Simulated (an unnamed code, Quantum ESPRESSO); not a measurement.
System: Be2C, space group Fm-3m.

```cif
data_structure
_symmetry_space_group_name_H-M 'P 1'
_symmetry_Int_Tables_number 1
_cell_length_a 3.0190
_cell_length_b 3.0190
_cell_length_c 3.0190
_cell_angle_alpha 60.000
_cell_angle_beta 60.000
_cell_angle_gamma 60.000
_cell_volume 19.46
loop_
_atom_site_label
_atom_site_type_symbol
_atom_site_fract_x
_atom_site_fract_y
_atom_site_fract_z
_atom_site_occupancy
Be1 Be 0.75000 0.75000 0.75000 1
Be2 Be 0.25000 0.25000 0.25000 1
C3 C 0.00000 0.00000 0.00000 1
```

Level of theory: DFT LDA, scalar-relativistic, plane waves, GBRV ultrasoft pseudopotentials, in Quantum ESPRESSO 7.5. Run with cutoff 45 Ry, 12×12×12 k-mesh, fixed occupations, acoustic sum rule “simple”.

Degenerate modes summed, no LO-TO term.

The database entry behind the starting cell differs from later determinations by our own check (0.1 to 0.3 % short, probably kX units), so it need not match the best structure at ambient conditions.

Give the infrared spectrum at this level of theory.

3 atoms give 6 optical modes at Γ; symmetry groups them and decides which can show, and 1 distinct line is stronger than 1 % of the strongest. The crystal has an inversion centre, so only odd (u) modes absorb infrared light. The infrared spectrum is led by the line at 675 cm⁻¹ (T1u).

Infrared lines, with heights relative to the strongest:

```csv
position (cm⁻¹),lines merged,label,"IR intensity, relative"
675,3,T1u,100
723,3,T2g,0.0
```

Measured cost of this study's runs, whether or not they are used above (LDA, Be2C, 3 atoms, k-mesh 12×12×12, cutoff 45 Ry), on shared hosts:

| program | run | hardware | wall time |
| --- | --- | --- | --- |
| Quantum ESPRESSO's pw.x | SCF | 4 MPI ranks of Arm Neoverse V1 | 3.4 s |
| Quantum ESPRESSO's ph.x | phonons by linear response | 4 MPI ranks of Arm Neoverse V1 | 49 s |
| Quantum ESPRESSO's dynmat.x | zone-centre modes, IR and Raman | 1 thread of Arm Neoverse V1 | 0.47 s |

Each time is that of one step. Some steps read the files of earlier runs, which need not all be listed here.

[Host names and launcher messages were left out of these logs when they were recorded.]

[Logs are printed without paths, hosts, clocks, repeated set-up lines and the standing remarks that a program may print on its own settings, such as how far it seeks lower states.]

[Hosts, paths, dates, database ids (printed as entryN), source tags and the programs' standing remarks are cut or masked in the printed files.]
